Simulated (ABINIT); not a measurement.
An input for ABINIT 10.8.3.22 (patched build) (BP (P6_3mc)):

```
acell 3*1.0 Angstrom
rprim 
  3.188315636131 0.000000000018 0.000000000000
  -1.594157818081 2.761162336164 0.000000000000
  0.000000000000 0.000000000000 5.290073530000
ntypat 2
znucl 5 15
natom 4
typat 1 1 2 2
xred 
  0.666666666667 0.333333333333 0.500407340000
  0.333333333333 0.666666666667 0.000407340000
  0.666666666667 0.333333333333 0.874592660000
  0.333333333333 0.666666666667 0.374592660000
pp_dirpath "pseudos"
pseudos "B.upf, P.upf"
ecut 34
ngkpt 3 3 2
nshiftk 1
shiftk 0 0 0
kptopt 1
chksymbreak 0
iscf -2
irdden 1
istwfk *1
nband 222
nbdbuf 20
tolwfr 1e-09
nstep 60
prtvol 0
indata_prefix "in"
outdata_prefix "out"
tmpdata_prefix "tmp"
```

```sh
abinit run.abi > log
```

Q: How long will it take on 1 MPI rank of Arm Neoverse V1, shared host, and how much memory?

It took 2.5 min; on shared hardware allow 76 s to 5.1 min. Peak host memory was 0.13 GiB.

[Paths, hosts, dates, memory and timing lines, banners, echoed tables and standing remarks are left out of the program output.]

[Logs are printed without paths, hosts, clocks, repeated set-up lines and the standing remarks that a program may print on its own settings, such as how far it seeks lower states.]

[Runs of the session that timed out or met a known fault of the program may be left out.]

[Hosts, paths, dates, database ids (printed as entryN), source tags and the programs' standing remarks are cut or masked in the printed files.]

[G0W0 gaps are taken among the corrected bands and points alone; a level outside them can change the order at an edge.]

[Where the unnamed code stands beside ABINIT at settings called matched, ABINIT's density can come from a denser mesh and the files from another edition; pairs whose starting gaps differed by over 0.03 eV were left out, so agreement reads better than it is.]
